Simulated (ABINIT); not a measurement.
**Beyond one shot: ZnSe (Stilleite)**

How far does self-consistency move the gap of ZnSe (Stilleite)?

Program: ABINIT 10.8.3. Level of theory: PBE and many-body steps on it, plane waves. Results are calculated unless marked as measured.

**What was measured.**

- Gap 2.695 ± 0.003 eV: excitonic gap from free-exciton PL, not corrected for exciton binding; photoluminescence; 300 K; bulk crystal (Bridgman-grown crystal, polished and etched) (“Alloy Disordering Effects on the Thermal Conductivity and Energy Gap Temperature Dependence of Cd1−xZnxSe Ternary Crystals Grown by the Bridgman Method”, 2023, pmc:10253836).

**1. The starting structure**

The structure is cubic, space group F-43m (No. 216). The conventional cell has a = 5.668 Å, b = 5.668 Å, c = 5.668 Å, α = 90.00°, β = 90.00°, γ = 90.00°. Nearest to Zn lie 4 Se at 2.45 Å. Nearest to Se lie 4 Zn at 2.45 Å. Farther neighbours and most contacts between anions are not listed.

The cell and positions come from the Crystallography Open Database and are kept as given unless a step says otherwise.

**2. Empty states on the mesh, 4×4×4 mesh, 103 bands**

This step: ABINIT 10.8.3; DFT, PBE, plane waves, norm-conserving pseudopotentials.

The sums over transitions need many empty states on a uniform mesh; this step solves for them.

File run.abi:

```
acell 3*1.0 Angstrom
rprim 
  -0.000000000000 2.833800000000 2.833800000000
  2.833800000000 -0.000000000000 2.833800000000
  2.833800000000 2.833800000000 0.000000000000
ntypat 2
znucl 30 34
natom 2
typat 1 2
xred 
  0.000000000000 0.000000000000 0.000000000000
  0.250000000000 0.250000000000 0.250000000000
pp_dirpath "pseudos"
pseudos "Zn.upf, Se.upf"
ecut 48
ngkpt 4 4 4
nshiftk 1
shiftk 0 0 0
kptopt 1
chksymbreak 0
iscf -2
irdden 1
istwfk *1
nband 103
nbdbuf 8
tolwfr 1e-09
nstep 60
prtvol 0
indata_prefix "in"
outdata_prefix "out"
tmpdata_prefix "tmp"
```

Started as:

```bash
OMP_NUM_THREADS=1 mpirun -n 8 abinit run.abi > log
```

Numbers of over 12 decimals in the logs are rounded to 6 here.

What it wrote:

```text
.Version 10.8.3 of ABINIT. v10.8.2 released Aug 2026.

 Symmetries : space group F-4 3 m (#216); Bravais cF (face-center cubic)
[... echo of the input left out ...]
== DATASET  1 ==================================================================
-   mpi_nproc: 8, omp_nthreads: 1 (-1 if OMP is not activated)

--- !DatasetInfo
iteration_state: {dtset: 1, }
dimensions: {natom: 2, nkpt: 8, mband: 103, nsppol: 1, nspinor: 1, nspden: 1, mpw: 4910, }
cutoff_energies: {ecut:  48.0, pawecutdg:  -1.0, }
[...]
2.59708    2.59708    2.65854    2.71552    2.71552    2.71552    2.86759    2.86760
   2.86760    2.92621    2.92621    2.98156    2.98156    2.98156    2.99937    2.99937
   2.99937    3.03752    3.08015    3.08015    3.08015    3.11634    3.11643
 prteigrs : prtvol=0 or 1, do not print more k-points.

== END DATASET(S) ==============================================================
================================================================================

 -outvars: echo values of variables after computation  --------
            nband         103
             nkpt           8
          spgroup         216
 [... the other variables as echoed above ...]

 Calculation completed.
```

The job ended after 39 s (8 MPI ranks of Arm Neoverse V1, shared host; peak memory 0.61 GiB).

Numbers from this step:

```yaml
gap: 1.288 eV
k_of_the_valence_top: 0, 0, 0
k_of_the_conduction_bottom: 0, 0, 0
least_direct_gap: 1.288 eV
k_points_computed: 8
lowest_point_of_the_top_converged_band_above_the_valence_top: 72.0152 eV
```

On this mesh the gap is 1.288 eV.

The density comes from a self-consistent run that is not shown.

**3. Screening, 4×4×4 mesh, 95 bands, screening to 136.1 eV**

The RPA dielectric matrix is built and inverted for each q.

This step: RPA screening on PBE, plane waves, norm-conserving pseudopotentials.

run.abi: that of step 2 with these lines changed.

```diff
@@ -20,10 +20,11 @@
 chksymbreak 0
-iscf -2
-irdden 1
 istwfk *1
-nband 103
-nbdbuf 8
-tolwfr 1e-09
-nstep 60
-prtvol 0
+occopt 1
+irdwfk 1
+optdriver 3
+nband 95
+ecuteps 5
+inclvkb 2
+awtr 1
+symchi 1
 indata_prefix "in"
```

What it wrote:

```text
.Version 10.8.3 of ABINIT. v10.8.2 released Aug 2026.

 Symmetries : space group F-4 3 m (#216); Bravais cF (face-center cubic)
[... echo of the input left out ...]
== DATASET  1 ==================================================================
-   mpi_nproc: 8, omp_nthreads: 1 (-1 if OMP is not activated)

--- !DatasetInfo
iteration_state: {dtset: 1, }
dimensions: {natom: 2, nkpt: 8, mband: 95, nsppol: 1, nspinor: 1, nspden: 1, mpw: 4910, }
cutoff_energies: {ecut:  48.0, pawecutdg:  -1.0, }
electrons: {nelect:   4.40000000E+01, charge:   0.00000000E+00, occopt:   1.00000000E+00, tsmear:   1.00000000E-02, }

 SCREENING: Calculation of the susceptibility and dielectric matrices

 Based on a program developped by R.W. Godby, V. Olevano, G. Onida, and L. Reining.
 Incorporated in ABINIT by V. Olevano, G.-M. Rignanese, and M. Torrent.
.Using double precision arithmetic ; gwpc =  8

[... cell and pseudopotentials left out ...]
--------------------------------------------------------------------------------

 ==== K-mesh for the wavefunctions ====
 Number of points in the irreducible wedge :     8
[... list of points left out ...]
 Together with 24 symmetry operations and time-reversal symmetry
 yields    64 points in the full Brillouin Zone.

 ==== Q-mesh for the screening function ====
 Number of points in the irreducible wedge :     8
[... list of points left out ...]
 Together with 24 symmetry operations and time-reversal symmetry
 yields    64 points in the full Brillouin Zone.

 setmesh: FFT mesh size selected  =    32x   32x   32
          total number of points  =        32768

 vcoul_init : cutoff-mode = AUXILIARY_FUNCTION
 q-points for optical limit:   1
     1)      0.000010    0.000020    0.000030

- screening: taking advantage of time-reversal symmetry
- Maximum band index for partially occupied states nbvw = 22
- Remaining bands to be divided among processors   nbcw = 73
- Number of bands treated by each node ~9

 Number of electrons calculated from density =   44.0000; Expected =   44.0000
 average of density, n =  0.143258
 r_s =    1.1856
 omega_plasma =   36.5103 [eV]

 calculating chi0 at frequencies [eV] :
  1    0.000000E+00    0.000000E+00
  2    0.000000E+00    3.651025E+01

--------------------------------------------------------------------------------
  q-point number  1        q = ( 0.000000, 0.000000, 0.000000) [r.l.u.]
--------------------------------------------------------------------------------
[... chi0 elements left out ...]
 For q-point:  0.000010 0.000020 0.000030
  dielectric constant =  13.5073
  dielectric constant without local fields =  14.4639

  Average fulfillment of the sum rule on Im[epsilon] for q-point    1 :     31.25  [%]
[... wings left out ...]
  q-point number  2        q = ( 0.250000, 0.000000, 0.000000) [r.l.u.]
--------------------------------------------------------------------------------
[... chi0 elements left out ...]
  Average fulfillment of the sum rule on Im[epsilon] for q-point    2 :     37.53  [%]

 [... 6 further q-points ...]
```

The job ended after 55 s (8 MPI ranks; peak memory 1.9 GiB; 6.3 min of CPU time).

Numbers from this step:

| Property | Result |
| --- | --- |
| ε∞ with local fields, on this mesh, along the program's q direction | 13.51 |
| the same without local fields | 14.46 |
| plasma frequency | 36.51 eV |
| plane waves in the screening matrix | 169 |

Local fields lower ε∞ by 7 %. On a Γ-centred mesh this coarse the value itself is usually too large, while a short band sum pulls it down.

**4. G0W0**

The self-energy is evaluated for the states that the input lists, and the levels follow from it, in one-shot runs by the linearised quasiparticle equation.

This step: G0W0 on PBE, plane waves, norm-conserving pseudopotentials.

run.abi: that of step 3 with these lines changed.

```diff
@@ -23,8 +23,15 @@
 irdwfk 1
-optdriver 3
+optdriver 4
 nband 95
+gwcalctyp 0
+ecutsigx 48
+symsigma 1
+nkptgw 1
+kptgw 
+  0.0000000000 0.0000000000 0.0000000000
+bdgw 
+  20 26
 ecuteps 5
-inclvkb 2
-awtr 1
-symchi 1
+irdscr 1
+ppmodel 1
 indata_prefix "in"
```

What it wrote:

```text
.Version 10.8.3 of ABINIT. v10.8.2 released Aug 2026.

 Symmetries : space group F-4 3 m (#216); Bravais cF (face-center cubic)
[... echo of the input left out ...]
== DATASET  1 ==================================================================
-   mpi_nproc: 8, omp_nthreads: 1 (-1 if OMP is not activated)

--- !DatasetInfo
iteration_state: {dtset: 1, }
dimensions: {natom: 2, nkpt: 8, mband: 95, nsppol: 1, nspinor: 1, nspden: 1, mpw: 4910, }
cutoff_energies: {ecut:  48.0, pawecutdg:  -1.0, }
electrons: {nelect:   4.40000000E+01, charge:   0.00000000E+00, occopt:   1.00000000E+00, tsmear:   1.00000000E-02, }

 SIGMA: Calculation of the GW corrections

 Based on a program developped by R.W. Godby, V. Olevano, G. Onida, and L. Reining.
 Incorporated in ABINIT by V. Olevano, G.-M. Rignanese, and M. Torrent.
.Using double precision arithmetic ; gwpc =  8

[... cell and pseudopotentials left out ...]
--------------------------------------------------------------------------------

 ==== K-mesh for the wavefunctions ====
 Number of points in the irreducible wedge :     8
[... list of points left out ...]
 Together with 24 symmetry operations and time-reversal symmetry
 yields    64 points in the full Brillouin Zone.

 ==== Q-mesh for screening function ====
 Number of points in the irreducible wedge :     8
[... list of points left out ...]
 Together with 24 symmetry operations and time-reversal symmetry
 yields    64 points in the full Brillouin Zone.

 vcoul_init : cutoff-mode = AUXILIARY_FUNCTION
 q-points for optical limit:   1
     1)      0.000010    0.000020    0.000030
 setmesh: FFT mesh size selected  =    48x   48x   48
          total number of points  =       110592

 Number of electrons calculated from density =   44.0000; Expected =   44.0000
 average of density, n =  0.143258
 r_s =    1.1856
 omega_plasma =   36.5103 [eV]

 === KS Band Gaps ===
  >>>> For spin  1
   Minimum direct gap =   1.2885 [eV], located at k-point      :   0.0000  0.0000  0.0000
   Fundamental gap    =   1.2885 [eV], Top of valence bands at :   0.0000  0.0000  0.0000
                                       Bottom of conduction at :   0.0000  0.0000  0.0000
 SIGMA fundamental parameters:
 PLASMON POLE MODEL  1
 number of plane-waves for SigmaX                 4909
 number of plane-waves for SigmaC and W            169
 number of plane-waves for wavefunctions          4909
 number of bands                                    95
 number of independent spin polarizations            1
 number of spinorial components                      1
 number of k-points in IBZ                           8
 number of q-points in IBZ                           8
 number of symmetry operations                      24
 number of k-points in BZ                           64
 number of q-points in BZ                           64
 number of frequencies for dSigma/dE                 9
 frequency step for dSigma/dE [eV]                0.25
 number of omega for Sigma on real axis              0
 max omega for Sigma on real axis  [eV]           0.00
 zcut for avoiding poles [eV]                     0.10

 EPSILON^-1 parameters (SCR file):
 dimension of the eps^-1 matrix on file            169
 dimension of the eps^-1 matrix used               169
 number of plane-waves for wavefunctions          4909
 number of bands                                    95
 number of q-points in IBZ                           8
 number of frequencies                               2
 number of real frequencies                          1
 number of imag frequencies                          1

 matrix elements of self-energy operator (all in [eV])

 Perturbative Calculation

--- !SelfEnergy_ee
iteration_state: {dtset: 1, }
kpoint     : [   0.000,    0.000,    0.000, ]
spin       : 1
KS_gap     :    1.289
QP_gap     :    2.008
Delta_QP_KS:    0.720
data: !SigmaeeData |
     Band     E0 <VxcDFT>   SigX SigC(E0)      Z dSigC/dE  Sig(E)    E-E0       E
       20   4.164 -17.093 -19.827   2.146   0.800  -0.251 -17.563  -0.471   3.694
       21   4.164 -17.093 -19.827   2.146   0.800  -0.251 -17.563  -0.471   3.694
       22   4.164 -17.093 -19.827   2.146   0.800  -0.251 -17.563  -0.471   3.694
       23   5.453 -12.787  -8.817  -3.665   0.817  -0.224 -12.538   0.249   5.702
       24   9.979 -11.028  -6.246  -4.267   0.813  -0.231 -10.610   0.418  10.397
       25   9.979 -11.028  -6.246  -4.267   0.813  -0.231 -10.610   0.418  10.397
       26   9.979 -11.028  -6.246  -4.267   0.813  -0.231 -10.610   0.418  10.397

== END DATASET(S) ==============================================================
================================================================================

 -outvars: echo values of variables after computation  --------
           etotal      0.0000000000E+00
            nband          95
             nkpt           8
          spgroup         216
 [... the other variables as echoed above ...]

 Calculation completed.
```

Wall time 21 s (8 MPI ranks); peak memory 1.5 GiB.

This step gave:

```yaml
g0w0_gap_on_the_points_computed: 2.008 eV
starting_gap_on_the_mesh: 1.288 eV
k_of_the_valence_top: 0, 0, 0
k_of_the_conduction_bottom: 0, 0, 0
z_at_the_valence_top: 0.8
z_at_the_conduction_bottom: 0.817
least_direct_g0w0_gap_on_the_computed_points: 2.008 eV
```

The gap on the mesh goes from 1.29 eV to 2.01 eV, a correction of +0.72 eV.

**5. Self-consistent COHSEX, cycle 1**

This step: self-consistent COHSEX on PBE, plane waves, norm-conserving pseudopotentials.

run.abi: that of step 4 with these lines changed.

```diff
@@ -25,13 +25,27 @@
 nband 95
-gwcalctyp 0
+gwcalctyp 27
 ecutsigx 48
-symsigma 1
-nkptgw 1
+symsigma 0
+nkptgw 8
 kptgw 
   0.0000000000 0.0000000000 0.0000000000
+  0.2500000000 0.0000000000 0.0000000000
+  0.5000000000 0.0000000000 0.0000000000
+  0.2500000000 0.2500000000 0.0000000000
+  0.5000000000 0.2500000000 0.0000000000
+  -0.2500000000 0.2500000000 0.0000000000
+  0.5000000000 0.5000000000 0.0000000000
+  -0.2500000000 0.5000000000 0.2500000000
 bdgw 
-  20 26
+  15 32
+  15 32
+  15 32
+  15 32
+  15 32
+  15 32
+  15 32
+  15 32
 ecuteps 5
 irdscr 1
-ppmodel 1
+rhoqpmix 0.3
 indata_prefix "in"
```

What it wrote:

```text
.Version 10.8.3 of ABINIT. v10.8.2 released Aug 2026.

 Symmetries : space group F-4 3 m (#216); Bravais cF (face-center cubic)
[... echo of the input left out ...]
== DATASET  1 ==================================================================
-   mpi_nproc: 8, omp_nthreads: 1 (-1 if OMP is not activated)

--- !DatasetInfo
iteration_state: {dtset: 1, }
dimensions: {natom: 2, nkpt: 8, mband: 95, nsppol: 1, nspinor: 1, nspden: 1, mpw: 4910, }
cutoff_energies: {ecut:  48.0, pawecutdg:  -1.0, }
electrons: {nelect:   4.40000000E+01, charge:   0.00000000E+00, occopt:   1.00000000E+00, tsmear:   1.00000000E-02, }

 SIGMA: Calculation of the GW corrections

 Based on a program developped by R.W. Godby, V. Olevano, G. Onida, and L. Reining.
 Incorporated in ABINIT by V. Olevano, G.-M. Rignanese, and M. Torrent.
.Using double precision arithmetic ; gwpc =  8

[... cell and pseudopotentials left out ...]
--------------------------------------------------------------------------------

 ==== K-mesh for the wavefunctions ====
 Number of points in the irreducible wedge :     8
[... list of points left out ...]
 Together with 24 symmetry operations and time-reversal symmetry
 yields    64 points in the full Brillouin Zone.

 ==== Q-mesh for screening function ====
 Number of points in the irreducible wedge :     8
[... list of points left out ...]
 Together with 24 symmetry operations and time-reversal symmetry
 yields    64 points in the full Brillouin Zone.

 vcoul_init : cutoff-mode = AUXILIARY_FUNCTION
 q-points for optical limit:   1
     1)      0.000010    0.000020    0.000030
 setmesh: FFT mesh size selected  =    48x   48x   48
          total number of points  =       110592

 Number of electrons calculated from density =   44.0000; Expected =   44.0000
[...]
spin       : 1
KS_gap     :    5.173
QP_gap     :    6.708
Delta_QP_KS:    1.535
data: !SigmaeeData |
     Band     E_DFT   <VxcDFT>   E(N-1)  <Hhartree>   SigX  SigC[E(N-1)]    Z     dSigC/dE  Sig[E(N)]  DeltaE  E(N)_pert E(N)_diago
[...]
--- !SelfEnergy_ee
iteration_state: {dtset: 1, }
kpoint     : [  -0.250,    0.500,    0.250, ]
spin       : 1
KS_gap     :    8.144
QP_gap     :    9.859
Delta_QP_KS:    1.716
data: !SigmaeeData |
     Band     E_DFT   <VxcDFT>   E(N-1)  <Hhartree>   SigX  SigC[E(N-1)]    Z     dSigC/dE  Sig[E(N)]  DeltaE  E(N)_pert E(N)_diago
[...]
31    21.897    -9.088    21.897    30.986    -3.141    -6.645     1.000     0.000    -9.785    -0.697    21.200    21.204
       32    23.569    -8.791    23.569    32.360    -2.689    -6.697     1.000     0.000    -9.386    -0.595    22.974    22.980

 New Fermi energy :        1.079653E-01 Ha ,    2.937886E+00 eV

 === QP Band Gaps ===
  >>>> For spin  1
   Minimum direct gap =   2.4527 [eV], located at k-point      :   0.0000  0.0000  0.0000
   Fundamental gap    =   2.4527 [eV], Top of valence bands at :   0.0000  0.0000  0.0000
                                       Bottom of conduction at :   0.0000  0.0000  0.0000

 writing QP data on file : out_QPS

 Convergence of QP corrections
 >>>>> For spin  1 <<<<<
.  kptgw no:  1; Maximum DeltaE = (   0.000   0.000) for band index:  2
.  kptgw no:  2; Maximum DeltaE = (  -2.452   0.000) for band index:  2
.  kptgw no:  3; Maximum DeltaE = (  -2.772   0.000) for band index:  2
[...]
.  kptgw no:  7; Maximum DeltaE = (  -3.349   0.000) for band index:  1
.  kptgw no:  8; Maximum DeltaE = (  -3.323   0.000) for band index:  1

== END DATASET(S) ==============================================================
================================================================================

 -outvars: echo values of variables after computation  --------
           etotal      0.0000000000E+00
            nband          95
             nkpt           8
          spgroup         216
 [... the other variables as echoed above ...]

 Calculation completed.
```

The job ended after 4.8 min (8 MPI ranks; peak memory 3.5 GiB).

Numbers from this step:

| Quantity | Value |
| --- | --- |
| quasiparticle gap on the mesh | 2.452 eV |
| gap of the density functional on the mesh | 1.288 eV |
| k of the valence top | 0, 0, 0 |
| k of the conduction bottom | 0, 0, 0 |
| Z at the valence top | 1 |
| Z at the conduction bottom | 1 |
| least direct quasiparticle gap on the computed points | 2.452 eV |

Against G0W0 in ABINIT (4×4×4 mesh, 95 bands, screening to 136.1 eV, Godby-Needs plasmon pole), the gap moves by +0.444 eV.

(Continued in part 2 of 3.)

[Paths, hosts, dates, memory and timing lines, banners, echoed tables and standing remarks are left out of the program output.]

[Logs are printed without paths, hosts, clocks, repeated set-up lines and the standing remarks that a program may print on its own settings, such as how far it seeks lower states.]

[Runs of the session that timed out or met a known fault of the program may be left out.]

[Hosts, paths, dates, database ids (printed as entryN), source tags and the programs' standing remarks are cut or masked in the printed files.]

[G0W0 gaps are taken among the corrected bands and points alone; a level outside them can change the order at an edge.]

[Where the unnamed code stands beside ABINIT at settings called matched, ABINIT's density can come from a denser mesh and the files from another edition; pairs whose starting gaps differed by over 0.03 eV were left out, so agreement reads better than it is.]
